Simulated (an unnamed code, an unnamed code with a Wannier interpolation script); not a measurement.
Planning a run of the unnamed code on K2PtBr6 (Fm-3m). The input:

```yaml
crystal:
  lattice:
    - [0.0, 5.175, 5.175]
    - [5.175, 0.0, 5.175]
    - [5.175, 5.175, 0.0]
  atoms:
    - { symbol: K, position: [0.25, 0.25, 0.25] }
    - { symbol: K, position: [0.75, 0.75, 0.75] }
    - { symbol: Pt, position: [0.0, 0.0, 0.0] }
    - { symbol: Br, position: [0.76, 0.24, 0.24] }
    - { symbol: Br, position: [0.24, 0.76, 0.24] }
    - { symbol: Br, position: [0.24, 0.76, 0.76] }
    - { symbol: Br, position: [0.76, 0.24, 0.76] }
    - { symbol: Br, position: [0.24, 0.24, 0.76] }
    - { symbol: Br, position: [0.76, 0.76, 0.24] }
kpoints:
  mp_grid: { grid: [2, 2, 2] }
hamiltonian:
  xc: lda
  pseudopotentials: { kind: paw, paw: { folder: soft_1 }, xc_functional: pbe }
scf:
  occupations: { method: fixed }
gw:
  n_empty_bands: 726
  ecut_chi: 110.0
  qp_bands: [v21, c2]
  screening: { model: godby_needs }
```

The database entry behind the starting cell is an old determination (1931), so it need not match the best structure at ambient conditions.

```sh
dft run input.yaml --threads 4 --pin off --max-ram 18432MiB --backend cpu --events-out ev --progress --plain --runs-dir out
```

Q: Estimate wall time and host memory on 4 threads of Arm Neoverse V2, shared host.

It took 2.8 min; on shared hardware allow 84 s to 5.6 min. Peak host memory was 3.3 GiB. The sizes that set the cost: 5521 plane waves a state, 3 irreducible k points, 765 bands summed, 725 plane waves in the screening and 9 SCF cycles.

The screening grows as filled bands × empty bands × pairs of k points, times the square of the screening basis for the matrix.

[Paths, hosts, dates, memory and timing lines, banners, echoed tables and standing remarks are left out of the program output.]

[Logs are printed without paths, hosts, clocks, repeated set-up lines and the standing remarks that a program may print on its own settings, such as how far it seeks lower states.]

[Runs of the session that timed out or met a known fault of the program may be left out.]

[Hosts, paths, dates, database ids (printed as entryN), source tags and the programs' standing remarks are cut or masked in the printed files.]
